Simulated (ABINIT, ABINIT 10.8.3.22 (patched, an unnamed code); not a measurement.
## A GW run on SrCl2 (Fm-3m) in ABINIT, with inputs changed

A base run on SrCl2 (Fm-3m), then changed inputs.

Main program and level: ABINIT 10.8.3.22 (patched build); PBE and many-body steps on it, plane waves.

## 1. The starting structure

Symmetry: Fm-3m, No. 225, cubic system. The conventional cell has a = 6.977 Å, b = 6.977 Å, c = 6.977 Å, α = 90.00°, β = 90.00°, γ = 90.00°. Sr has 8 Cl at 3.02 Å nearest. Nearest to Cl lie 4 Sr at 3.02 Å. Farther neighbours and most contacts between anions are not listed.

Coordinates:

```cif
data_structure
_symmetry_space_group_name_H-M 'P 1'
_symmetry_Int_Tables_number 1
_cell_length_a 4.9333
_cell_length_b 4.9333
_cell_length_c 4.9333
_cell_angle_alpha 60.000
_cell_angle_beta 60.000
_cell_angle_gamma 60.000
_cell_volume 84.90
loop_
_atom_site_label
_atom_site_type_symbol
_atom_site_fract_x
_atom_site_fract_y
_atom_site_fract_z
_atom_site_occupancy
Sr1 Sr 0.00000 0.00000 0.00000 1
Cl2 Cl 0.25000 0.25000 0.25000 1
Cl3 Cl 0.75000 0.75000 0.75000 1
```

The cell and positions come from the Crystallography Open Database and are kept as given unless a step says otherwise.

## 2. Screening, 2×2×2 mesh, 68 bands, screening to 114.3 eV

This step: ABINIT 10.8.3.22 (patched build); RPA screening on PBE, plane waves, norm-conserving pseudopotentials.

The RPA dielectric matrix is built and inverted for each q.

File run.abi:

```
acell 3*1.0 Angstrom
rprim 
  -0.000000000000 3.488350000000 3.488350000000
  3.488350000000 0.000000000000 3.488350000000
  3.488350000000 3.488350000000 -0.000000000000
ntypat 2
znucl 38 17
natom 3
typat 1 2 2
xred 
  0.000000000000 0.000000000000 0.000000000000
  0.250000000000 0.250000000000 0.250000000000
  0.750000000000 0.750000000000 0.750000000000
pp_dirpath "pseudos"
pseudos "Sr.upf, Cl.upf"
ecut 28
ngkpt 2 2 2
nshiftk 1
shiftk 0 0 0
kptopt 1
chksymbreak 0
istwfk *1
occopt 1
irdwfk 1
optdriver 3
nband 68
ecuteps 4.2
inclvkb 2
awtr 1
symchi 1
indata_prefix "in"
outdata_prefix "out"
tmpdata_prefix "tmp"
```

Run with:

```bash
abinit run.abi > log
```

The program printed:

```text
.Version 10.8.3.22 of ABINIT. v10.8.2 released Aug 2026.

 Symmetries : space group Fm -3 m (#225); Bravais cF (face-center cubic)
[... echo of the input left out ...]
== DATASET  1 ==================================================================
-   mpi_nproc: 1, omp_nthreads: -1 (-1 if OMP is not activated)

--- !DatasetInfo
iteration_state: {dtset: 1, }
dimensions: {natom: 3, nkpt: 3, mband: 68, nsppol: 1, nspinor: 1, nspden: 1, mpw: 4088, }
cutoff_energies: {ecut:  28.0, pawecutdg:  -1.0, }
electrons: {nelect:   2.40000000E+01, charge:   0.00000000E+00, occopt:   1.00000000E+00, tsmear:   1.00000000E-02, }

 SCREENING: Calculation of the susceptibility and dielectric matrices

 Based on a program developped by R.W. Godby, V. Olevano, G. Onida, and L. Reining.
 Incorporated in ABINIT by V. Olevano, G.-M. Rignanese, and M. Torrent.
.Using double precision arithmetic ; gwpc =  8

[... cell and pseudopotentials left out ...]
--------------------------------------------------------------------------------

 ==== K-mesh for the wavefunctions ====
 Number of points in the irreducible wedge :     3
[... list of points left out ...]
 Together with 48 symmetry operations and time-reversal symmetry
 yields     8 points in the full Brillouin Zone.

 ==== Q-mesh for the screening function ====
 Number of points in the irreducible wedge :     3
[... list of points left out ...]
 Together with 48 symmetry operations and time-reversal symmetry
 yields     8 points in the full Brillouin Zone.

 setmesh: FFT mesh size selected  =    32x   32x   32
          total number of points  =        32768

 vcoul_init : cutoff-mode = AUXILIARY_FUNCTION
 q-points for optical limit:   1
     1)      0.000010    0.000020    0.000030

- screening: taking advantage of time-reversal symmetry
- Maximum band index for partially occupied states nbvw = 12
- Remaining bands to be divided among processors   nbcw = 56
- Number of bands treated by each node ~56

 Number of electrons calculated from density =   24.0000; Expected =   24.0000
 average of density, n =  0.041891
 r_s =    1.7862
 omega_plasma =   19.7432 [eV]

 calculating chi0 at frequencies [eV] :
  1    0.000000E+00    0.000000E+00
  2    0.000000E+00    1.974321E+01

--------------------------------------------------------------------------------
  q-point number  1        q = ( 0.000000, 0.000000, 0.000000) [r.l.u.]
--------------------------------------------------------------------------------
[... chi0 elements left out ...]
 For q-point:  0.000010 0.000020 0.000030
  dielectric constant =   2.8636
  dielectric constant without local fields =   3.3705

  Average fulfillment of the sum rule on Im[epsilon] for q-point    1 :     60.57  [%]
[... wings left out ...]
  q-point number  2        q = ( 0.500000, 0.000000, 0.000000) [r.l.u.]
--------------------------------------------------------------------------------
[... chi0 elements left out ...]
  Average fulfillment of the sum rule on Im[epsilon] for q-point    2 :     69.26  [%]

 [... 1 further q-points ...]
```

The job ended after 7.7 s (1 MPI rank of Intel Xeon Platinum 8559C (Emerald Rapids), shared host; peak memory 0.2 GiB).

Numbers from this step:

```
ε∞ with local fields, on this mesh, along the program's q direction : 2.864
the same without local fields                                       : 3.370
plasma frequency                                                    : 19.74 eV
plane waves in the screening matrix                                 : 259
```

Local fields lower ε∞ by 15 %. On a Γ-centred mesh this coarse the value itself is usually too large, while a short band sum pulls it down.

## 3. Base

The self-energy is evaluated for the states that the input lists, and the levels follow from it, in one-shot runs by the linearised quasiparticle equation.

This step: G0W0 on PBE, plane waves, norm-conserving pseudopotentials.

run.abi, as its differences from that of step 2:

```diff
@@ -24,8 +24,17 @@
 irdwfk 1
-optdriver 3
+optdriver 4
 nband 68
+gwcalctyp 0
+ecutsigx 28
+symsigma 1
+nkptgw 2
+kptgw 
+  0.5000000000 0.5000000000 0.0000000000
+  0.0000000000 0.0000000000 0.0000000000
+bdgw 
+  10 14
+  10 15
 ecuteps 4.2
-inclvkb 2
-awtr 1
-symchi 1
+irdscr 1
+ppmodel 1
 indata_prefix "in"
```

Run with:

```bash
abinit run.abi > log
```

The program printed:

```text
.Version 10.8.3.22 of ABINIT. v10.8.2 released Aug 2026.

 Symmetries : space group Fm -3 m (#225); Bravais cF (face-center cubic)
[... echo of the input left out ...]
== DATASET  1 ==================================================================
-   mpi_nproc: 1, omp_nthreads: -1 (-1 if OMP is not activated)

--- !DatasetInfo
iteration_state: {dtset: 1, }
dimensions: {natom: 3, nkpt: 3, mband: 68, nsppol: 1, nspinor: 1, nspden: 1, mpw: 4088, }
cutoff_energies: {ecut:  28.0, pawecutdg:  -1.0, }
electrons: {nelect:   2.40000000E+01, charge:   0.00000000E+00, occopt:   1.00000000E+00, tsmear:   1.00000000E-02, }

 SIGMA: Calculation of the GW corrections

 Based on a program developped by R.W. Godby, V. Olevano, G. Onida, and L. Reining.
 Incorporated in ABINIT by V. Olevano, G.-M. Rignanese, and M. Torrent.
.Using double precision arithmetic ; gwpc =  8

[... cell and pseudopotentials left out ...]
--------------------------------------------------------------------------------

 ==== K-mesh for the wavefunctions ====
 Number of points in the irreducible wedge :     3
[... list of points left out ...]
 Together with 48 symmetry operations and time-reversal symmetry
 yields     8 points in the full Brillouin Zone.

 ==== Q-mesh for screening function ====
 Number of points in the irreducible wedge :     3
[... list of points left out ...]
 Together with 48 symmetry operations and time-reversal symmetry
 yields     8 points in the full Brillouin Zone.

 vcoul_init : cutoff-mode = AUXILIARY_FUNCTION
 q-points for optical limit:   1
     1)      0.000010    0.000020    0.000030
 setmesh: FFT mesh size selected  =    45x   45x   45
          total number of points  =        91125

 Number of electrons calculated from density =   24.0000; Expected =   24.0000
 average of density, n =  0.041891
 r_s =    1.7862
 omega_plasma =   19.7432 [eV]

 === KS Band Gaps ===
  >>>> For spin  1
   Minimum direct gap =   5.5119 [eV], located at k-point      :   0.5000  0.5000  0.0000
   Fundamental gap    =   5.3429 [eV], Top of valence bands at :   0.5000  0.5000  0.0000
                                       Bottom of conduction at :   0.0000  0.0000  0.0000
 SIGMA fundamental parameters:
 PLASMON POLE MODEL  1
 number of plane-waves for SigmaX                 4015
 number of plane-waves for SigmaC and W            259
 number of plane-waves for wavefunctions          4015
 number of bands                                    68
 number of independent spin polarizations            1
 number of spinorial components                      1
 number of k-points in IBZ                           3
 number of q-points in IBZ                           3
 number of symmetry operations                      48
 number of k-points in BZ                            8
 number of q-points in BZ                            8
 number of frequencies for dSigma/dE                 9
 frequency step for dSigma/dE [eV]                0.25
 number of omega for Sigma on real axis              0
 max omega for Sigma on real axis  [eV]           0.00
 zcut for avoiding poles [eV]                     0.10

 EPSILON^-1 parameters (SCR file):
 dimension of the eps^-1 matrix on file            259
 dimension of the eps^-1 matrix used               259
 number of plane-waves for wavefunctions          4015
 number of bands                                    68
 number of q-points in IBZ                           3
 number of frequencies                               2
 number of real frequencies                          1
 number of imag frequencies                          1

 matrix elements of self-energy operator (all in [eV])

 Perturbative Calculation

--- !SelfEnergy_ee
iteration_state: {dtset: 1, }
kpoint     : [   0.500,    0.500,    0.000, ]
spin       : 1
KS_gap     :    5.512
QP_gap     :    7.830
Delta_QP_KS:    2.318
data: !SigmaeeData |
     Band     E0 <VxcDFT>   SigX SigC(E0)      Z dSigC/dE  Sig(E)    E-E0       E
       10   1.271 -14.390 -18.136   2.509   0.812  -0.232 -15.394  -1.004   0.267
       11   1.271 -14.390 -18.136   2.509   0.812  -0.232 -15.394  -1.004   0.267
       12   1.668 -14.805 -18.519   2.521   0.811  -0.232 -15.773  -0.968   0.699
       13   7.179  -8.452  -4.054  -2.836   0.864  -0.158  -7.103   1.350   8.529
       14   8.722 -11.003  -5.545  -3.057   0.855  -0.170  -8.951   2.052  10.774

--- !SelfEnergy_ee
iteration_state: {dtset: 1, }
kpoint     : [   0.000,    0.000,    0.000, ]
spin       : 1
KS_gap     :    5.677
QP_gap     :    7.662
Delta_QP_KS:    1.985
data: !SigmaeeData |
     Band     E0 <VxcDFT>   SigX SigC(E0)      Z dSigC/dE  Sig(E)    E-E0       E
       10   1.333 -14.472 -18.305   2.556   0.812  -0.232 -15.508  -1.036   0.297
       11   1.333 -14.472 -18.305   2.556   0.812  -0.232 -15.508  -1.036   0.297
       12   1.333 -14.472 -18.305   2.556   0.812  -0.232 -15.508  -1.036   0.297
       13   7.010  -7.720  -3.616  -3.005   0.864  -0.158  -6.771   0.949   7.960
       14   7.776  -9.730  -4.691  -2.946   0.860  -0.163  -7.930   1.800   9.575
       15   7.776  -9.730  -4.691  -2.946   0.860  -0.163  -7.930   1.800   9.575

== END DATASET(S) ==============================================================
================================================================================

 -outvars: echo values of variables after computation  --------
           etotal      0.0000000000E+00
            nband          68
             nkpt           3
          spgroup         225
 [... the other variables as echoed above ...]

 Calculation completed.
```

Elapsed: 9.6 s, on 1 MPI rank; peak memory 0.22 GiB.

Numbers from this step:

```
G0W0 gap on the points computed              : 7.261 eV
starting gap on the mesh                     : 5.343 eV
k of the valence top                         : 0.5, 0.5, 0
k of the conduction bottom                   : 0, 0, 0
Z at the valence top                         : 0.811
Z at the conduction bottom                   : 0.864
least direct G0W0 gap on the computed points : 7.663 eV
```

The gap on the mesh goes from 5.34 eV to 7.26 eV, a correction of +1.92 eV.

[end of part 1 of 2]

[Paths, hosts, dates, memory and timing lines, banners, echoed tables and standing remarks are left out of the program output.]

[Logs are printed without paths, hosts, clocks, repeated set-up lines and the standing remarks that a program may print on its own settings, such as how far it seeks lower states.]

[Runs of the session that timed out or met a known fault of the program may be left out.]

[Hosts, paths, dates, database ids (printed as entryN), source tags and the programs' standing remarks are cut or masked in the printed files.]

[G0W0 gaps are taken among the corrected bands and points alone; a level outside them can change the order at an edge.]

[Where the unnamed code stands beside ABINIT at settings called matched, ABINIT's density can come from a denser mesh and the files from another edition; pairs whose starting gaps differed by over 0.03 eV were left out, so agreement reads better than it is.]
